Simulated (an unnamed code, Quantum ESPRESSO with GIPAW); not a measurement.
# Shieldings and field gradients in CH6IN

The task is to compute NMR shifts of CH6IN site by site and to simulate its spectra.

Main program and level: Quantum ESPRESSO with GIPAW 8.0dev (patched build); DFT, PBEsol, plane-wave PAW (pslibrary 1.0.0 recipes), scalar-relativistic, GIPAW; a patched development version of the program.

This is a report of a sequence of runs, with most program output left out.

## Step 1: The starting structure

Symmetry: P2_1/m, No. 11, monoclinic system. The conventional cell has a = 5.184 Å, b = 5.180 Å, c = 9.172 Å, α = 90.00°, β = 90.12°, γ = 90.00°. Nearest to I lie 2 H at 2.46 Å. N has 3 H at 1.04 to 1.06 Å and 1 C at 1.48 Å nearest. Nearest to C lie 3 H at 1.10 Å and 1 N at 1.48 Å. Nearest to H lie 1 C at 1.10 Å. Nearest to H lie 1 N at 1.06 Å. Farther neighbours and most contacts between anions are not listed.

The cell is a computed entry of the Materials Project; it need not be the form that is stable at ambient conditions.

This structure had its atoms relaxed beforehand (DFT, PBEsol, plane-wave PAW (pslibrary 1.0.0 recipes), Quantum ESPRESSO with GIPAW), starting from the database entry, since shieldings follow bond lengths closely.

## Step 2: The SCF step

GIPAW is a response on top of the ground state, so the wavefunctions come first. Their errors pass straight into the induced current, hence the tight threshold. No empty states are asked for: the response is solved without them. The mesh has a spacing of 0.35 Å⁻¹ at most. The PAW files were made with ld1.x from the pslibrary 1.0.0 recipes, with GIPAW reconstruction switched on.

Contents of scf.in:

```
&control
  calculation = 'scf'
  prefix = 'x'
  outdir = './tmp/'
  pseudo_dir = './'
/
&system
  ibrav = 0
  nat = 18
  ntyp = 4
  ecutwfc = 55
  ecutrho = 340
  nbnd = 22
/
&electrons
  conv_thr = 1.0d-10
  mixing_beta = 0.7
  electron_maxstep = 100
/
ATOMIC_SPECIES
  I 126.904 I.pbesol-n-kjpaw_psl.1.0.0-gipaw.UPF
  N 14.007 N.pbesol-n-kjpaw_psl.1.0.0-gipaw.UPF
  C 12.011 C.pbesol-n-kjpaw_psl.1.0.0-gipaw.UPF
  H 1.008 H.pbesol-kjpaw_psl.1.0.0-gipaw.UPF
CELL_PARAMETERS angstrom
  5.18384300 0.00000000 0.00000000
  0.00000000 5.17999100 0.00000000
  -0.01934800 0.00000000 9.17213300
ATOMIC_POSITIONS crystal
  I 0.76782739 0.25000000 0.18113961
  I 0.23217261 0.75000000 0.81886039
  N 0.68362485 0.25000000 0.79885988
  N 0.31637515 0.75000000 0.20114012
  C 0.77401094 0.25000000 0.64637453
  C 0.22598906 0.75000000 0.35362547
  H 0.89228787 0.42331964 0.62896502
  H 0.60650781 0.25000000 0.57283497
  H 0.89228787 0.07668036 0.62896502
  H 0.56732301 0.41293779 0.81978439
  H 0.56732301 0.08706221 0.81978439
  H 0.83287125 0.25000000 0.87472827
  H 0.10771213 0.57668036 0.37103498
  H 0.39349219 0.75000000 0.42716503
  H 0.10771213 0.92331964 0.37103498
  H 0.43267699 0.58706221 0.18021561
  H 0.43267699 0.91293779 0.18021561
  H 0.16712875 0.75000000 0.12527173
K_POINTS automatic
  4 4 2 1 1 1
```

The run is started by

```console
$ mpirun -np 4 pw.x -nk 4 -in scf.in > scf.out
```

It converged in 11 cycles to an estimated accuracy of 8e-11 Ry, on 8 irreducible k-points.

## Step 3: Magnetic response

A uniform field breaks periodicity, so gipaw.x applies it as a wave of small q and takes the limit. It solves for the first-order states, builds the induced current and gets the field at each nucleus by Biot–Savart; the PAW spheres add what the smooth waves miss near the nuclei. pawproj makes the reconstruction use the PAW data sets' own projectors.

Contents of nmr.in:

```
&inputgipaw
  job = 'nmr'
  prefix = 'x'
  tmp_dir = './tmp/'
  restart_mode = 'from_scratch'
  verbosity = 'low'
  q_gipaw = 0.01
  spline_ps = .true.
  conv_threshold = 1.0d-11
  use_nmr_macroscopic_shape = .false.
  pawproj(1) = .true.
  pawproj(2) = .true.
  pawproj(3) = .true.
  pawproj(4) = .true.
/
```

The run is started by

```console
$ mpirun -np 4 gipaw.x -in nmr.in > nmr.out
```

The f-sum rule is met to 0.036 of 44.8 (0.08 %). Converged shieldings require that this miss be small, but a small miss does not prove them. This build smooths some augmentation functions of the files as it reads them, which, it says, moves results; by how much was not measured here.

From the symmetric part of each tensor, with principal values σ11 ≤ σ22 ≤ σ33: σ_iso is their mean, the span is σ33 − σ11 and the skew 3(σ_iso − σ22)/span. (gipaw.x prints an anisotropy in another convention.)

| site | atom no. | atoms in cell | σ_iso (ppm) | span (ppm) | skew |
| --- | --- | --- | --- | --- | --- |
| I | 1 | 2 | 4831 | 448 | -1.00 |
| N | 3 | 2 | 176.2 | 20.1 | -0.55 |
| C | 5 | 2 | 143.2 | 33.6 | 0.96 |
| H(1) | 7 | 4 | 19.90 | 11.13 | -0.06 |
| H(2) | 8 | 2 | 20.82 | 10.64 | 0.53 |
| H(3) | 10 | 4 | 14.30 | 28.71 | 0.96 |
| H(4) | 12 | 2 | 17.06 | 15.29 | 0.63 |

The macroscopic shape term is switched off. For a spherical sample the valence susceptibility of this run would add about 7 ppm to every site, a rough estimate, since the susceptibility converges slowly and lacks part of the PAW terms. Differences within the crystal don't depend on it, but shieldings of different compounds can't be compared to better than a few ppm without it.

In this run the largest span among the lighter atoms is that of C (site symmetry m), with principal values 131.8, 132.4 and 165.4 ppm.

## Step 4: Field gradients

2H, 14N and 127I have a quadrupole moment, which couples to the field gradient and broadens the lines. The gradient is a property of the ground-state density and needs no response; it is taken from a second code that counts the whole PAW charge. C_Q = eQV_zz/h, with Q = 0.00285783 barn for 2H, 0.02044 barn for 14N, -0.68822 barn for 127I.

This step: DFT, PBEsol, plane-wave PAW, default files (PAW set soft_2), scalar-relativistic, field gradients (unnamed code), on the same atoms.

Contents of input.yaml:

```yaml
crystal:
  lattice:
    - [5.183843, 0.0, 0.0]
    - [0.0, 5.179991, 0.0]
    - [-0.019348, 0.0, 9.172133]
  atoms:
    - { symbol: I, position: [0.7678273926, 0.25, 0.181139611] }
    - { symbol: I, position: [0.2321726074, 0.75, 0.818860389] }
    - { symbol: "N", position: [0.6836248464, 0.25, 0.7988598766] }
    - { symbol: "N", position: [0.3163751536, 0.75, 0.2011401234] }
    - { symbol: C, position: [0.7740109397, 0.25, 0.6463745289] }
    - { symbol: C, position: [0.2259890603, 0.75, 0.3536254711] }
    - { symbol: H, position: [0.8922878735, 0.4233196434, 0.6289650162] }
    - { symbol: H, position: [0.6065078131, 0.25, 0.5728349706] }
    - { symbol: H, position: [0.8922878735, 0.0766803566, 0.6289650162] }
    - { symbol: H, position: [0.5673230147, 0.4129377885, 0.8197843908] }
    - { symbol: H, position: [0.5673230147, 0.0870622115, 0.8197843908] }
    - { symbol: H, position: [0.8328712527, 0.25, 0.8747282718] }
    - { symbol: H, position: [0.1077121265, 0.5766803566, 0.3710349838] }
    - { symbol: H, position: [0.3934921869, 0.75, 0.4271650294] }
    - { symbol: H, position: [0.1077121265, 0.9233196434, 0.3710349838] }
    - { symbol: H, position: [0.4326769853, 0.5870622115, 0.1802156092] }
    - { symbol: H, position: [0.4326769853, 0.9129377885, 0.1802156092] }
    - { symbol: H, position: [0.1671287473, 0.75, 0.1252717282] }
kpoints:
  mp_grid: { grid: [4, 4, 2] }
scf:
  occupations: { method: fixed }
hamiltonian:
  xc: pbesol
  pseudopotentials: { kind: paw, frozen_core: stored }
output:
  forces: false
  stress: false
  efg:
    quadrupole_moments_barn: { I: -0.68822, "N": 0.02044, H: 0.00285783 }
```

The run is started by

```console
$ dft run input.yaml --threads 4 --pin off --max-ram 16384MiB --backend cpu --events-out ev --progress --plain --runs-dir out
```

Wall time 2.4 s (4 threads); peak memory 0.67 GiB; 8.7 s of CPU time.

Among nuclei of half-integer spin the second-order effect is largest for 127I on I (spin 5/2, C_Q 93.77 MHz): at 9.4 T it moves the centre of gravity of the MAS line by -8501 ppm from δ_iso, and by a quarter of that at twice the field, by δ_Q = −(3/40)(C_Q/ν0)²(1 + η²/3)[I(I+1) − 3/4]/[I²(2I−1)²] × 10⁶ ppm with ν0 = 80.6 MHz. A line so broad is out of reach of MAS and is recorded static.

## Step 5: From shieldings to shifts

Spectra are read against a reference compound, and shifts rise as shieldings fall. A slope other than one corrects for the functional's tendency to overstate or understate differences of shielding. For ¹H and ⁷Li, with little paramagnetic shielding, slope and scatter come mostly from geometry, vibration and the shape term.

To turn shieldings into shifts, lines fitted to measured solids are used. 13C: δ = (162.2 − σ), zero at TMS, fitted to 6 measured values, from C, KHCO3, Li2CO3, MgCO3, Na2CO3 and SiC, with a scatter of 0.77 ppm r.m.s., on σ without the shape term; 1H: δ = (29.71 − σ) / 1.204, zero at TMS, fitted to 11 measured values, from Ca(BH4)2, Ca(OH)2, CsH2PO4, LiBH4, LiH, MgH2, NaH, NaOH and NH4H2PO4, with a scatter of 0.61 ppm r.m.s., with σ taken with the shape term of a sphere (6.6 ppm here). Kinds of site that fitted badly were split off after the misses were seen, so the scatter is that of the points kept.

Covalently bonded atoms count as neighbours within 1.18 times the sum of their radii. Otherwise a cation's neighbours lie within 1.2 times its shortest bond (1.3 for large cations, each anion's radius taken off where they differ), and an anion's are the cations that count it.

| site | atom no. | atoms in cell | surroundings | bonds (Å) | δ_iso (ppm) | C_Q (MHz) | η_Q |
| --- | --- | --- | --- | --- | --- | --- | --- |
| I | 1 | 2 | accepts 2 H bonds | 2.463 | - | 93.8 | 0.38 |
| N | 3 | 2 | bound to C and 3 H | 1.04 to 1.48 | - | 0.99 | 0.40 |
| C | 5 | 2 | CNH3 | 1.10 to 1.48 | 19.0 | - | - |
| H(1) | 7 | 4 | bound to C | 1.099 | 2.65 | 0.181 | 0.07 |
| H(2) | 8 | 2 | bound to C | 1.098 | 1.89 | 0.186 | 0.07 |
| H(3) | 10 | 4 | bound to N | 1.055 | 7.30 | 0.171 | 0.03 |
| H(4) | 12 | 2 | bound to N | 1.039 | 5.01 | 0.203 | 0.02 |

The 4 H sites spread over 6.52 ppm in shielding, from H(3) (least shielded) to H(2).

Simulated spectrum, 13C MAS at 40 kHz, 9.4 T (100.7 MHz), lines broadened by 0.8 ppm; rigid lattice, with dipolar and J couplings left out: a single narrow line at 19.0 ppm.

Simulated spectrum: 1H MAS at 40 kHz, 18.8 T (800.5 MHz), lines broadened by 0.5 ppm; rigid lattice, with dipolar and J couplings left out. Its lines over 1.5 % of the strongest:

| δ (ppm) | area |
| --- | --- |
| 7.30 | 0.99 |
| 5.01 | 0.50 |
| 2.65 | 1.00 |
| 1.89 | 0.50 |

At this broadening the 4 isotropic lines are resolved; in a real sample the residual dipolar coupling among these abundant spins may hide that.

## Step 6: What the settings change

Each row names what was changed: another functional shows how far the paramagnetic term hangs on the exchange-correlation form.

Changes of σ_iso (ppm) against the run above (PBEsol, cutoffs 55 and 340 Ry, mesh 4×4×2).

| run | f-sum miss | I | N | C | H(1) | H(2) | H(3) | H(4) |
| --- | --- | --- | --- | --- | --- | --- | --- | --- |
| LDA | 0.040 | -76.2 | -2.0 | -1.5 | -0.29 | -0.30 | -0.24 | -0.27 |

## Step 7: What came out

| Property | Result |
| --- | --- |
| 13C shift | 19.0 ppm |
| 1H shift | 7.30, 5.01, 2.65, 1.89 ppm |
| 2H size of C_Q | 0.171, 0.203, 0.181, 0.186 MHz |
| 15N shielding without shape term | 176.2 ppm |
| 14N size of C_Q | 0.99 MHz |
| 127I shielding without shape term | 4831 ppm |
| 127I size of C_Q | 93.77 MHz |

What this shows: 13C has one site (CNH3), with isotropic shift 19.0 ppm. 1H has 4 sites, in the ratio 2:1:2:1: H(3) (bound to N) at a shift of 7.30, H(4) (bound to N) at a shift of 5.01, H(1) (bound to C) at a shift of 2.65 and H(2) (bound to C) at a shift of 1.89 ppm. A finer mesh and a higher cutoff were not carried through on these files. The largest change with the functional is 76.2 ppm in absolute shielding; part of that drops out once each functional has its own reference line. Spin-orbit coupling is missing, which matters for I and for the light atoms bound to such centres; it can also move field gradients at such atoms, by some per cent and up to a factor of two. The scalar-relativistic files are used with non-relativistic response operators, which weighs most on the heavy atoms' own shieldings. Hydrogen's values are less sure: spans of ¹H carry errors of some ppm on PAW files, the bulk susceptibility matters on its narrow scale, and it is treated as a fixed classical nucleus at 0 K. Groups such as CNH3 and NCH3 often reorient fast at room temperature, which averages anisotropies and couplings that this rigid-lattice calculation keeps whole. This build of gipaw.x prints that it is not audited and that its numbers are no references by themselves. It also reports spline_ps as false although the input sets it; why was not traced. The field gradients use PAW files made for PBE. Without spin-orbit coupling, gradients at and beside the heavy atoms are unsure.

[Logs are printed without paths, hosts, clocks, repeated set-up lines and the standing remarks that a program may print on its own settings, such as how far it seeks lower states.]

[Hosts, paths, dates, database ids (printed as entryN), source tags and the programs' standing remarks are cut or masked in the printed files.]

[Where no reference line passes its bar on scatter, no shift is given, so a measured shift of this compound may stand uncompared.]
